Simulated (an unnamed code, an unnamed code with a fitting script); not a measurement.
An input for the unnamed code (WSe2 (P6_3/mmc)):

```yaml
crystal:
  lattice:
    - [3.29, 0.0, 0.0]
    - [-1.645, 2.8492235785, 0.0]
    - [0.0, 0.0, 12.07]
  atoms:
    - { symbol: W, position: [0.3333333333, 0.6666666667, 0.2872825186] }
    - { symbol: W, position: [0.6666666667, 0.3333333333, 0.7872825186] }
    - { symbol: Se, position: [0.3333333333, 0.6666666667, 0.6486636288] }
    - { symbol: Se, position: [0.6666666667, 0.3333333333, 0.1486636288] }
    - { symbol: Se, position: [0.3333333333, 0.6666666667, 0.9259014085] }
    - { symbol: Se, position: [0.6666666667, 0.3333333333, 0.4259014085] }
kpoints:
  mp_grid: { grid: [4, 4, 2] }
hamiltonian:
  xc: hse06
  pseudopotentials: { kind: paw, source: dft }
  dispersion: d3bj
scf:
  occupations: { method: fixed }
  n_extra_bands: 6
  convergence: { dr2_threshold: 1.0e-09 }
output:
  eigenvalues: true
```

The database entry behind the starting cell differs from later determinations by our own check (a about 0.2 % long), so it need not match the best structure at ambient conditions.

```sh
dft run input.yaml --threads 16 --pin off --max-ram 73728MiB --backend cpu --events-out ev --progress --plain --runs-dir out
```

Question: Estimate wall time and host memory on 16 threads of Arm Neoverse V2, shared host.

It took 18 s; on shared hardware allow 9 s to 36 s. Peak host memory was 4.7 GiB. The sizes that set the cost: 5401 plane waves a state, 8 irreducible k points and 21 SCF cycles.

Exact exchange couples every pair of k points and filled bands, so it costs far more than a semilocal run.

[Paths, hosts, dates, memory and timing lines, banners, echoed tables and standing remarks are left out of the program output.]

[Logs are printed without paths, hosts, clocks, repeated set-up lines and the standing remarks that a program may print on its own settings, such as how far it seeks lower states.]

[Runs of the session that timed out or met a known fault of the program may be left out.]

[Hosts, paths, dates, database ids (printed as entryN), source tags and the programs' standing remarks are cut or masked in the printed files.]
